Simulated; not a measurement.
# The vacancy V_N in GaN (F-43m) at charge −1, part 2 of 2

One charge state (−1) of a vacancy in GaN (F-43m), run in a cell of 54 host atoms with 1 N taken out.

Plane-wave PAW DFT, r2SCAN; relaxation and single points of a defect supercell at fixed charge in a uniform background.

So far: Set-up; Geometry, r2SCAN.

### 3. Single point

Level of this step: plane-wave PAW DFT, r2SCAN; single point of a charged defect supercell on the structure relaxed with r2SCAN; PAW set soft_1.

This run also reports how far each state near the gap is spread.

Input file qm1.point/input.yaml:

```yaml
crystal:
  checkpoint: "../qm1.relax.run"
  host: checkpoint
total_charge: -1
basis:
  ecutwfc: 500
  xc_grid: 2
hamiltonian:
  xc: r2scan
  pseudopotentials: { kind: paw, paw: { folder: soft_1 } }
kpoints:
  mp_grid: { grid: [2, 2, 2], shift: [0.5, 0.5, 0.5] }
scf:
  occupations: { method: fixed }
  max_iter: 60
output:
  forces: true
  eigenvalues: true
  charged_corrections:
    epsilon: 6.0
    static_epsilon: 10.56
    defect_position: [0.416667, 0.416667, 0.416667]
  eigenstates: { localisation: true }
  populations: true
  band_densities: [{ bands: [v1, v1] }, { bands: [c1, c1] }]
  write_density: true
  write_potential: true
  volumetric_format: npy
  elf: true
checkpoint:
  read: "../qm1.relax.run"
  write: "../qm1.point.run"
  compress: false
  write_wavefunctions: false
  write_every: 100000
```

Command:

```bash
dft run input.yaml --threads 4 --pin off --max-ram 15073MiB --backend cpu --events-out ev --progress --plain --runs-dir out
```

Numbers of over 12 decimals in the logs are rounded to 6 here.

The log of the run:

```text
[...]
crystal.checkpoint: the structure is that of <dir>, a `relax` run, at its step 5: its result, under r2scan at a charge of -1 e; 53 atoms read, 0 with a starting moment; crystal.structure_sha256 for this input is
[...]
Crystal: 53 atoms, lattice volume = 642.416 Å³
Basis set: ecut = 500 eV, 16361 PW (Γ), exchange–correlation on 144×144×144 points (8 copies of the dense FFT grid, shifted against one another)
Bands: 294, of which v1, the nominal top of the filled ones, is band 241 counted from 1 (240 counted from 0)
Symmetry: 1 space group operations
[...]
k-points: 4 of 8 (time reversal used)
[...]
Stability of the state it starts from, as read at its close in the unpolarized treatment: not read negative (Ritz values of 1 − χ₀K, real part plus size of imaginary part, from 1.1 to 2.0, by its mixing steps under no symmetry)
[...]
SCF iter   1: F=—  HF=-112361.139836 eV  |F-HF|=—  |Δ(HF+E_count)|=         —  Δρ=9.36e-7  dr2=6.53e-9  dr2_τ=3.39e-10  ethr=4.29e-12  ⟨swp⟩=3.0  Hψ=2906  notcnv=0
[...]
SCF iter   2: F=-112361.139836 eV  HF=-112361.139836 eV  |F-HF|=1.51e-9  |Δ(HF+E_count)|=   2.62e-9  Δρ=6.27e-7  dr2=3.18e-9  dr2_τ=2.86e-11  ethr=1.35e-12  ⟨swp⟩=6.0  Hψ=5483  notcnv=0
SCF 1 converged in 2 iterations: F = -112361.139836 eV  dr2 = 3.18e-9
[...]
SCF converged after 2 iterations
Free energy (F): -112361.139836 eV
[...]
Internal energy: -112361.139836 eV  (E = F + TS)
E sigma→0 (E₀):  -112361.139836 eV
Fermi energy:    11.211801 eV
[...]
--- Forces (eV/Å), atoms counted from 1 ---
  atom   1  Ga     0.00188768     0.00080732     0.00111533
  atom   2  N     -0.00322696     0.00023119    -0.00134481
  [... 7 atoms left out ...]
  atom  10  N     -0.00092210    -0.00833888    -0.00772335
  [... 11 atoms left out ...]
  atom  22  N     -0.00156519     0.00343561     0.00253893
  [... 3 atoms left out ...]
  atom  26  N     -0.00511350    -0.00104823     0.00150841
  atom  27  Ga     0.01489874     0.00127025     0.00087230
  atom  28  Ga    -0.00839358     0.00267471    -0.00698942
  atom  29  N      0.00229984    -0.00483092     0.00143129
  [... 2 atoms left out ...]
  atom  32  Ga    -0.00541775    -0.00889135     0.00598161
  atom  33  N     -0.00277568     0.00269022    -0.00635993
  [... 10 atoms left out ...]
  atom  44  Ga     0.00672676     0.00100576     0.00213308
  atom  45  N     -0.00079554     0.00256606     0.00572171
  [... 8 atoms left out ...]
  max |Σ_I F_I| component: 3.41e-3 eV/Å
--- Charged-cell corrections in eV (Makov–Payne, q = -1.000 e, ε = 6.000 of the electrons, 10.560 with the ions) ---
[...]
E_corr1          = +0.401672  (monopole, q²α_M/2εL)
  F Makov-Payne    = n/a  (the rows are of the electrons' constant alone; dft place-levels tells what screens the charge)
[...]
--- Band table (eV) ---
[...]
[... further k-points left out ...]
--- Löwdin populations: 53 sites ---
  site symbol       q [e]
     0     Ga     12.1962
     1      N      5.8031
  [... 7 atoms left out ...]
     9      N      5.7911
  [... 11 atoms left out ...]
    21      N      5.7930
  [... 3 atoms left out ...]
    25      N      5.7929
    26     Ga     12.4122
    27     Ga     12.4842
    28      N      5.7903
  [... 2 atoms left out ...]
    31     Ga     12.4848
    32      N      5.7903
  [... 10 atoms left out ...]
    43     Ga     12.4820
    44      N      5.7885
  [... 8 atoms left out ...]
  spilling = 0.001684 (of n_electrons = 482.000000)
--- Band densities, each state counted as filled ---
  window                                       electrons  max residual (eV)  cut levels
  bands: [v1, v1]                               2.000000             2.6e-9           0
  bands: [c1, c1]                               2.000000             2.2e-5           0
```

Elapsed: 53 s, on 4 threads of Arm Neoverse V2, shared host; peak memory 4.3 GiB; 3.5 min of CPU time.

From eigenstates.tsv, first k-point; energies on the run's zero. The participation number counts the atoms that a state is spread over, of 53; bands count from 0.

| spin | band | energy (eV) | occupation | participation | largest share on | share |
| --- | --- | --- | --- | --- | --- | --- |
| both | 235 | 8.088 | 2.00 | 31.3 | N53 | 0.06 |
| both | 236 | 8.091 | 2.00 | 31.2 | N53 | 0.06 |
| both | 237 | 8.163 | 2.00 | 28.4 | Ga32 | 0.06 |
| both | 238 | 8.483 | 2.00 | 30.8 | N41 | 0.05 |
| both | 239 | 8.484 | 2.00 | 30.8 | N18 | 0.05 |
| both | 240 | 11.212 | 2.00 | 33.5 | Ga27 | 0.11 |
| both | 241 | 11.871 | 0.00 | 22.1 | Ga27 | 0.14 |
| both | 242 | 11.966 | 0.00 | 10.0 | Ga44 | 0.25 |
| both | 243 | 12.006 | 0.00 | 9.9 | Ga32 | 0.19 |
| both | 244 | 13.161 | 0.00 | 49.0 | Ga52 | 0.03 |
| both | 245 | 13.183 | 0.00 | 49.1 | Ga28 | 0.03 |

Under r2SCAN at the first k-point of a 2×2×2 shifted mesh, the highest filled state is spread over 34 of 53 atoms, and the lowest empty one, 0.66 eV above it, is spread over 22 of 53 atoms.

Valence electrons by atom (Löwdin), nearest atoms first, with the excess over far atoms of the same element, which can also hold differences between inequivalent host sites (the log counts sites from 0):

| atom | distance from the centre (Å) | electrons | excess |
| --- | --- | --- | --- |
| Ga27 | 1.89 | 12.412 | 0.212 |
| Ga28 | 1.91 | 12.484 | 0.284 |
| Ga32 | 1.91 | 12.485 | 0.285 |
| Ga44 | 1.91 | 12.482 | 0.282 |
| N10 | 3.21 | 5.791 | -0.012 |
| N45 | 3.22 | 5.789 | -0.015 |
| N22 | 3.22 | 5.793 | -0.010 |
| N26 | 3.22 | 5.793 | -0.010 |

Smooth density of the highest filled band in the ac plane at fractional y = 0.417, through the centre, with atoms of N within 0.45 Å of it.

Ten even steps from '0' (0.000 Å⁻³) to '9' (0.062 Å⁻³), each cell a mean:
```
000000000000000000000001111
100000000000000000000001121
100000000000000000000000111
000000000001000000000000001
001100000123100000011000000
015820000266310000012100000
015930000059310000011100000
001210121002200000000000000
000000244310000000000000000
000001367752000000000000000
000001358874100000000000000
000000235653210000000000000
012100122221111000122100000
124510112110122210265310000
013520012210135531046310000
001110012221246763002100000
000000001222246874100000000
000000000112224553100000000
000000000000112221000000000
000000000000000100010000000
001000000145100000266200000
012100000137410000169300000
001100000023210000011100000
000000000001100000000000110
```
Columns run along a (9.7 Å), rows up along c (9.7 Å). Atoms in or near the plane, at fractional coordinates: N at (0.08, 0.08), N at (0.09, 0.42), N at (0.08, 0.75), N at (0.42, 0.08), N at (0.42, 0.75), N at (0.75, 0.08), N at (0.75, 0.42), N at (0.75, 0.75).

Smooth density of the lowest empty band in the ac plane at fractional y = 0.417, through the centre, with atoms of N within 0.45 Å of it.

Values in Å⁻³, 13 rows by 16 columns, each cell a mean:
```
0.00 0.00 0.00 0.00 0.00 0.01 0.02 0.01 0.00 0.00 0.00 0.00 0.00 0.00 0.00 0.00
0.00 0.00 0.00 0.00 0.00 0.01 0.01 0.01 0.00 0.00 0.00 0.00 0.00 0.00 0.00 0.00
0.01 0.01 0.00 0.00 0.00 0.01 0.03 0.02 0.00 0.00 0.00 0.01 0.01 0.00 0.00 0.00
0.00 0.01 0.01 0.00 0.00 0.01 0.09 0.04 0.00 0.00 0.00 0.01 0.01 0.00 0.00 0.00
0.00 0.00 0.00 0.00 0.01 0.02 0.01 0.01 0.00 0.00 0.00 0.00 0.00 0.00 0.00 0.00
0.00 0.00 0.00 0.00 0.01 0.03 0.05 0.02 0.01 0.00 0.00 0.00 0.00 0.00 0.00 0.00
0.01 0.02 0.01 0.01 0.01 0.01 0.03 0.04 0.03 0.01 0.01 0.01 0.01 0.00 0.01 0.01
0.03 0.06 0.07 0.01 0.06 0.05 0.01 0.01 0.03 0.02 0.01 0.06 0.03 0.01 0.01 0.01
0.01 0.01 0.02 0.01 0.05 0.11 0.08 0.02 0.01 0.02 0.01 0.01 0.01 0.00 0.01 0.01
0.00 0.00 0.00 0.00 0.01 0.04 0.07 0.04 0.01 0.00 0.00 0.00 0.00 0.00 0.00 0.00
0.00 0.00 0.00 0.00 0.00 0.01 0.03 0.01 0.01 0.00 0.00 0.00 0.00 0.00 0.00 0.00
0.01 0.01 0.00 0.00 0.00 0.01 0.10 0.06 0.00 0.00 0.00 0.01 0.01 0.00 0.00 0.00
0.00 0.01 0.00 0.00 0.00 0.01 0.03 0.02 0.00 0.00 0.00 0.00 0.01 0.00 0.00 0.00
```
Columns run along a (9.7 Å), rows up along c (9.7 Å). Atoms in or near the plane, at fractional coordinates: N at (0.08, 0.08), N at (0.09, 0.42), N at (0.08, 0.75), N at (0.42, 0.08), N at (0.42, 0.75), N at (0.75, 0.08), N at (0.75, 0.42), N at (0.75, 0.75).

ELF in the ac plane at fractional y = 0.417, through the centre, with atoms of N within 0.45 Å of it. It is the smooth field of the valence electrons, not physical close to the nuclei.

Ten even steps from '_' (0.04) to '@' (0.81), each cell a mean:
```
..::++####++::......::++**##++::......::++####++::::..
::....::::::............::::::............::::::....::
==--::..______..------::..______..------::..______::--
@@@@%%++..____--##@@@@%%++..____--**@@@@%%++..____--**
@@%%%%@@**..__--##@@%%%%%%++..__--##@@%%%%%%++..__--##
@@++::##@@++..::**@@**::##@@++..::**@@**::##@@++..::**
##@@++**@@##::..--##@@++**@@##::..--##@@++**@@##::..--
--##@@@@@@**::::..--##@@@@@@##::....--##@@@@@@##::....
..::++****++::::....::++**##++::......::++####++::....
........::::::::::::::::::::::............::::::......
==--::..____::----------::______..------::..______..--
%%@@%%++..__..--++++====--..____::**%%@@%%++..____::**
@@%%%%%%**::..::==++++++==::....--##@@%%%%%%++..__::##
@@**::**@@++::::--++++++====--::::**@@**::##%%++..::++
##@@++**@@##::::::--==++++++--::::--##%%++**@@##::..--
--##@@@@@@##--::..::--++++++==--::::--##@@@@@@##::....
..::++####++::::....::--==++==--::..::::++####++::....
......::::::....::::::::::------::::::....::::::......
==--::..______..--====--::......::------::..______..--
@@@@%%++..____::**%%@@%%++..____::**%%@@%%++..____::**
@@%%%%%%**..__--##@@%%%%%%++..__::##@@%%%%@@**..__::##
@@**::**@@++..::**@@**..**@@++....**@@**::##@@++..::**
##@@++**@@##::..--##@@++**@@##::..--##@@++++@@##::..--
--##@@@@@@##::....--**@@@@@@##::....--##@@@@@@##--....
```
Columns run along a (9.7 Å), rows up along c (9.7 Å). Atoms in or near the plane, at fractional coordinates: N at (0.08, 0.08), N at (0.09, 0.42), N at (0.08, 0.75), N at (0.42, 0.08), N at (0.42, 0.75), N at (0.75, 0.08), N at (0.75, 0.42), N at (0.75, 0.75).

From the caveats of place-levels on the r2SCAN run of this state at a 2×2×2 shifted mesh, each cut to its opening words:

- charge −1: it parts from the run at its places by a charge that spreads by about 1.8 Å along one vector (1.4 Å or more is wide), by its potential at epsilon 6, taken for [...]
- charge −1: a band-filling correction moves a carrier to the host's band edge, which changes its energy by -1.258 eV

### 4. Results

```yaml
charge: −1
total_moment: none, the run has no spin polarisation
energy_gained_in_the_first_finished_relaxation_of_this_state_as_set_up: 1.07 eV, from the randomly displaced start
largest_displacement_from_the_ideal_sites: 0.09 Å
atoms_nearest_to_the_centre: Ga 1.89, Ga 1.91, Ga 1.91, Ga 1.91, N 3.21, N 3.22, N 3.22, N 3.22, N 3.22, N 3.23, N 3.24, N 3.24, N 3.25, N 3.25 Å
highest_filled_state_at_the_first_k_point: spread over 34 of 53 atoms
lowest_empty_state_at_the_first_k_point: 0.66 eV above it, spread over 22 of 53 atoms
```

In words: At charge −1 the cell relaxes by 1.07 eV from its start (a figure that depends in part on that start) in its first finished relaxation; after the last one (r2SCAN) atoms stand up to 0.09 Å from the ideal sites; at the first k-point the highest filled state is spread over 34 of 53 atoms and the lowest empty one lies 0.66 eV above it. place-levels (r2SCAN) holds charge −1 at 0 μB (lowest) and 2 μB (0.18 eV over the lowest), and puts (0/−1) at 1.94 eV (with band filling) (no change of the lowest state) above the valence top, with a gap of 1.87 eV. The energy fell by 1.069 eV from the randomly displaced start; against the sites as typed, Ga27 ends farthest off, by 0.09 Å, once the mean shift is taken out. Against a neutral run at the same places, place-levels reads the difference in charge as wide (1.75 Å where it is widest against the cell, wide from 1.37 Å); the carrier so read can be that of either run. Under r2SCAN at a 2×2×2 shifted mesh, the place-levels run that reads this state adds a band-filling term of -1.26 eV, which it does where it finds carriers beyond a band edge of the host. What this leaves open: r2SCAN makes the gap too small and tends to spread out bound carriers.

[Logs are printed without paths, hosts, clocks, repeated set-up lines and the standing remarks that a program may print on its own settings, such as how far it seeks lower states.]

[Hosts, paths, dates, database ids (printed as entryN), source tags and the programs' standing remarks are cut or masked in the printed files.]

[A defect's name tells the site on which it was built; relaxed atoms can leave that site.]

[For some hosts the program warned that the k-mesh of the response run may be too coarse for force constants and the static dielectric constant; such warnings are not shown here.]
